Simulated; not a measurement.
# Li2TeO3 (C2/m): V_O (site 1), q = 0, part 2 of 2

One charge state (0) of a vacancy in Li2TeO3 (C2/m), run in a cell of 144 host atoms with 1 O taken out.

Plane-wave PAW DFT, PBEsol; relaxation and single points of a defect supercell.

So far: Starting point; Relaxation, PBEsol.

## (3) Single point

Level of this step: plane-wave PAW DFT, PBEsol; single point of a neutral defect supercell on the structure relaxed with PBEsol.

This run also reports how far each state near the gap is spread.

q0.point/input.yaml

```yaml
crystal:
  checkpoint: "../q0.relax_smeared.run"
  host: checkpoint
basis:
  ecutwfc: 420
  xc_grid: 2
hamiltonian:
  xc: pbesol
kpoints:
  mp_grid: { grid: [1, 1, 1] }
scf:
  occupations: { method: fermi_dirac, width: 0.01 }
  max_iter: 100
output:
  forces: true
  eigenvalues: true
  charged_corrections:
    epsilon: [[2.36, 0.0, -0.04], [0.0, 2.1, 0.0], [-0.04, 0.0, 1.6]]
    static_epsilon: [[4.27, 0.0, -0.11], [0.0, 3.21, 0.0], [-0.11, 0.0, 1.8]]
    defect_position: [0.45624, 0.5, 0.140118]
  eigenstates: { localisation: true }
  populations: true
  band_densities: [{ bands: [v1, v1] }, { bands: [c1, c1] }]
  write_density: true
  write_potential: true
  volumetric_format: npy
  elf: true
checkpoint:
  read: "../q0.relax_smeared.run"
  write: "../q0.point.run"
  compress: false
  write_wavefunctions: false
  write_every: 100000
```

The run is started by

```console
> dft run input.yaml --threads 4 --pin off --max-ram 15073MiB --backend cpu --events-out ev --progress --plain --runs-dir out
```

Numbers of over 12 decimals in the logs are rounded to 6 here.

What it wrote:

```text
[...]
crystal.checkpoint: the structure is that of <dir>, a `relax` run, at its step 8: its result, under pbesol at a charge of 0 e; 143 atoms read, 0 with a starting moment; crystal.structure_sha256 for this input is
[...]
Crystal: 143 atoms, lattice volume = 3768.217 Å³
Basis set: ecut = 420 eV, 73667 PW (Γ), exchange–correlation on 216×256×180 points (8 copies of the dense FFT grid, shifted against one another)
Bands: 620, of which v1, the nominal top of the filled ones, is band 477 counted from 1 (476 counted from 0)
Symmetry: 1 space group operations
[...]
k-points: 1
[...]
Stability of the state it starts from, as read at its close in the unpolarized treatment: not read negative (Ritz values of 1 − χ₀K, real part plus size of imaginary part, from 1.1 to 1.6, by its mixing steps under no symmetry)
[...]
SCF iter   1: F=—  HF=-215255.381542 eV  |F-HF|=—  |Δ(HF+E_count)|=         —  Δρ=1.14e-6  dr2=4.21e-8  ethr=1.39e-11  ⟨swp⟩=5.0  Hψ=1524  notcnv=0
[...]
SCF iter   2: F=-215255.381542 eV  HF=-215255.381542 eV  |F-HF|=1.69e-9  |Δ(HF+E_count)|=   1.11e-8  Δρ=6.88e-7  dr2=1.60e-8  ethr=4.41e-12  ⟨swp⟩=9.0  Hψ=3408  notcnv=0
SCF 1 converged in 2 iterations: F = -215255.381542 eV  dr2 = 1.60e-8
[...]
WARN: The output density's exchange-correlation potential varies sharply where the density is thin. Do not read a vacuum level from v_tot or v_xc, or from such a field of the output density. [...]
SCF converged after 2 iterations
Free energy (F): -215255.381542 eV
[...]
Internal energy: -215255.381542 eV  (E = F + TS)
E sigma→0 (E₀):  -215255.381542 eV
Fermi energy:    2.237600 eV
[...]
--- Forces (eV/Å), atoms counted from 1 ---
  atom   1  Li    -0.00045099     0.00061691     0.00046622
  atom   2  Li    -0.00052152    -0.00022295    -0.00050514
  [... 15 atoms left out ...]
  atom  18  O      0.00042128    -0.00088406    -0.00076476
  [... 15 atoms left out ...]
  atom  34  Te     0.00056144    -0.00072954     0.00203890
  [... 11 atoms left out ...]
  atom  46  O      0.00139699     0.00142916    -0.00112076
  [... 2 atoms left out ...]
  atom  49  Li     0.00017573     0.00008798     0.00023386
  [... 16 atoms left out ...]
  atom  66  O      0.00126330    -0.00080388    -0.00168215
  atom  67  O      0.00034188     0.00012280     0.00015587
  [... 7 atoms left out ...]
  atom  75  Li     0.00098314    -0.00012780     0.00033025
  [... 6 atoms left out ...]
  atom  82  Te    -0.00375383     0.00115480     0.00084583
  [... 10 atoms left out ...]
  atom  93  O      0.00124643     0.00077458    -0.00201195
  atom  94  O      0.00013947    -0.00004899     0.00039060
  [... 49 atoms left out ...]
  max |Σ_I F_I| component: 7.11e-5 eV/Å
--- Band table (eV) ---
[...]
--- Löwdin populations: 143 sites ---
  site symbol       q [e]
     0     Li      2.2789
     1     Li      2.2799
  [... 15 atoms left out ...]
    17      O      6.9830
  [... 15 atoms left out ...]
    33     Te     14.1652
  [... 11 atoms left out ...]
    45      O      6.9830
  [... 2 atoms left out ...]
    48     Li      2.3028
  [... 16 atoms left out ...]
    65      O      6.9948
    66      O      6.9925
  [... 7 atoms left out ...]
    74     Li      2.3028
  [... 6 atoms left out ...]
    81     Te     15.1042
  [... 10 atoms left out ...]
    92      O      6.9948
    93      O      6.9925
  [... 49 atoms left out ...]
  spilling = 0.009017 (of n_electrons = 954.000000)
--- Band densities, each state counted as filled ---
  window                                       electrons  max residual (eV)  cut levels
  bands: [v1, v1]                               2.000000            8.6e-10           0
  bands: [c1, c1]                               2.000000             1.5e-4           0
```

Wall time 2.4 min (4 threads of Arm Neoverse N1, shared host); peak memory 5.4 GiB; 9.4 min of CPU time.

States next to the filling edge at the first k-point, on the run's own zero (eigenstates.tsv). The participation number counts the atoms that a state is spread over, of 143; bands count from 0.

```tsv
spin	band	energy (eV)	occupation	participation	largest share on	share
both	471	-0.785	2.00	39.0	O110	0.06
both	472	-0.758	2.00	66.3	O70	0.03
both	473	-0.680	2.00	48.6	O64	0.03
both	474	-0.650	2.00	32.9	O134	0.08
both	475	-0.564	2.00	54.1	O134	0.06
both	476	1.154	2.00	3.4	Te82	0.49
both	477	3.321	0.00	13.9	Te82	0.23
both	478	3.535	0.00	28.6	Te82	0.14
both	479	3.573	0.00	9.8	Te34	0.26
both	480	3.622	0.00	25.7	Te34	0.13
both	481	3.686	0.00	40.9	Te59	0.08
```

Under PBEsol at the zone centre alone, the highest filled state is spread over 3 of 143 atoms, and the lowest empty one, 2.17 eV above it, is spread over 14 of 143 atoms.

Löwdin populations of the atoms near the centre, and their excess over far atoms of the same element, which can also hold differences between inequivalent host sites (the log counts sites from 0):

```tsv
atom	distance from the centre (Å)	electrons	excess
Te82	1.58	15.104	0.960
Li49	1.99	2.303	0.023
Li75	1.99	2.303	0.023
O66	2.83	6.995	0.017
O93	2.83	6.995	0.017
O18	3.07	6.983	0.005
O46	3.07	6.983	0.005
Te34	3.26	14.165	0.021
```

Smooth density of the highest filled band in the ca plane at fractional y = 0.500, through the centre, with atoms of Te and O within 0.45 Å of it.

Values in Å⁻³, 13 rows by 16 columns, each cell a mean:
```
0.00 0.00 0.00 0.00 0.00 0.00 0.00 0.00 0.00 0.00 0.00 0.00 0.00 0.00 0.00 0.00
0.00 0.00 0.00 0.00 0.00 0.00 0.00 0.00 0.00 0.00 0.00 0.00 0.00 0.00 0.00 0.00
0.00 0.00 0.00 0.00 0.00 0.00 0.00 0.00 0.00 0.00 0.00 0.00 0.00 0.00 0.00 0.00
0.00 0.00 0.00 0.00 0.00 0.00 0.00 0.00 0.00 0.00 0.00 0.00 0.00 0.00 0.00 0.00
0.00 0.00 0.05 0.11 0.04 0.01 0.00 0.00 0.00 0.00 0.00 0.00 0.00 0.00 0.00 0.00
0.00 0.02 0.05 0.12 0.06 0.01 0.00 0.00 0.00 0.00 0.00 0.00 0.00 0.00 0.00 0.00
0.02 0.13 0.13 0.02 0.00 0.00 0.00 0.00 0.00 0.00 0.00 0.00 0.00 0.00 0.00 0.00
0.01 0.04 0.04 0.01 0.00 0.00 0.00 0.00 0.00 0.00 0.00 0.00 0.00 0.00 0.00 0.00
0.00 0.00 0.00 0.00 0.00 0.00 0.00 0.00 0.00 0.00 0.00 0.00 0.00 0.00 0.00 0.00
0.00 0.00 0.00 0.00 0.00 0.00 0.00 0.00 0.00 0.00 0.00 0.00 0.00 0.00 0.00 0.00
0.00 0.00 0.00 0.00 0.00 0.00 0.00 0.00 0.00 0.00 0.00 0.00 0.00 0.00 0.00 0.00
0.00 0.00 0.00 0.00 0.00 0.00 0.00 0.00 0.00 0.00 0.00 0.00 0.00 0.00 0.00 0.00
0.00 0.00 0.00 0.00 0.00 0.00 0.00 0.00 0.00 0.00 0.00 0.00 0.00 0.00 0.00 0.00
```
Columns run along c (13.0 Å), rows up along a (15.3 Å). Atoms in or near the plane, at fractional coordinates: Te at (0.17, 0.25), Te at (0.84, 0.09), O at (0.86, 0.21), O at (0.14, 0.13), Te at (0.16, 0.56), Te at (0.83, 0.42), O at (0.85, 0.54), Te at (0.17, 0.91), Te at (0.83, 0.76), O at (0.86, 0.88), O at (0.14, 0.79).

Smooth density of the lowest empty band in the ca plane at fractional y = 0.500, through the centre, with atoms of Te and O within 0.45 Å of it.

Ten steps, logarithmic in the rise over the least value, from '0' (-0.03 × 1e-2 Å⁻³) to '9' (2.72 × 1e-2 Å⁻³), each cell a mean:
```
1111111111111111111111111111111111111
1111112211111111111111111111111111111
1111112211111111111111111111111351111
1111111111111111111111111111111231111
1111221111111111111111111111112211111
1111121111111111111111111111134421111
1111111111111111111111111111123211111
1111111111111111111111111111111111111
1111111111111111111111111111111111111
1100145311111111111111111111111111111
1111489831111111111111111111112541111
1111046411111111111111111111111331111
1111111111111111111111111111112111111
1111111111111111111111111111145421111
1111111111111111111111111111123211111
1111111111111111111111111111111111111
1111111111111111111111111111111111111
1111135521111111111111111111111111111
1111135521111111111111111111111231111
1111111111111111111111111111111121111
1111363111111111111111111111111111111
1111242111111111111111111111112211111
1111111111111111111111111111112111111
1111111111111111111111111111111111111
```
Columns run along c (13.0 Å), rows up along a (15.3 Å). Atoms in or near the plane, at fractional coordinates: Te at (0.17, 0.25), Te at (0.84, 0.09), O at (0.86, 0.21), O at (0.14, 0.13), Te at (0.16, 0.56), Te at (0.83, 0.42), O at (0.85, 0.54), Te at (0.17, 0.91), Te at (0.83, 0.76), O at (0.86, 0.88), O at (0.14, 0.79).

Valence density in the ca plane at fractional y = 0.500, through the centre, with atoms of Te and O within 0.45 Å of it. It is the smooth field of the valence electrons, not physical close to the nuclei.

Ten steps, logarithmic in the rise over the least value, from '0' (0 e/Å³) to '9' (13 e/Å³), each cell a mean:
```
0011234432100000000000000000000110000
0012589853200000000000000000012343210
0012589853100000000000000000025786410
0012455421000000000000000000125675310
0024787420000000000000000001235653200
0024776310000000000000000012379984210
0011221100000000000000000012368863210
0000000000000000000000000001122221100
0001122221000000000000000000000000000
0112577642100000000000000000012342100
0123799842100000000000000000136875310
0013566531000000000000000000135774210
0011222110000000000000000001245653100
0000110000000000000000000012479973210
0000000000000000000000000012368863110
0000011110000000000000000001223221100
0011235432100000000000000000000110000
0012589863200000000000000000012343210
0012589852100000000000000000025786410
0012455321000000000000000000125675310
0024787420000000000000000001235653210
0024676310000000000000000012379984210
0001221100000000000000000012368863210
0000001100000000000000000001123221100
```
Columns run along c (13.0 Å), rows up along a (15.3 Å). Atoms in or near the plane, at fractional coordinates: Te at (0.17, 0.25), Te at (0.84, 0.09), O at (0.86, 0.21), O at (0.14, 0.13), Te at (0.16, 0.56), Te at (0.83, 0.42), O at (0.85, 0.54), Te at (0.17, 0.91), Te at (0.83, 0.76), O at (0.86, 0.88), O at (0.14, 0.79).

## (4) Outcome

```json
{"charge": "0", "total moment": "none, the run has no spin polarisation", "energy gained in the first finished relaxation of this state as set up": "2.55 eV, from the randomly displaced start", "largest displacement from the ideal sites": "0.29 Å", "atoms nearest to the centre": "Te 1.58, Li 1.99, Li 1.99, O 2.83, O 2.83, O 3.07, O 3.07 Å", "highest filled state at the first k-point": "spread over 3 of 143 atoms", "lowest empty state at the first k-point": "2.17 eV above it, spread over 14 of 143 atoms"}
```

At charge 0 the cell relaxes by 2.55 eV from its start (a figure that depends in part on that start) in its first finished relaxation; after the last one (PBEsol) atoms stand up to 0.29 Å from the ideal sites; at the first k-point the highest filled state is spread over 3 of 143 atoms and the lowest empty one lies 2.17 eV above it. The energy fell by 2.548 eV from the randomly displaced start; against the sites as typed, Te82 ends farthest off, by 0.29 Å, once the mean shift is taken out. What this leaves open: PBEsol makes the gap too small and tends to spread out bound carriers; spin–orbit coupling, which can matter with heavy atoms, is left out.

[Logs are printed without paths, hosts, clocks, repeated set-up lines and the standing remarks that a program may print on its own settings, such as how far it seeks lower states.]

[Hosts, paths, dates, database ids (printed as entryN), source tags and the programs' standing remarks are cut or masked in the printed files.]

[A defect's name tells the site on which it was built; relaxed atoms can leave that site.]

[For some hosts the program warned that the k-mesh of the response run may be too coarse for force constants and the static dielectric constant; such warnings are not shown here.]
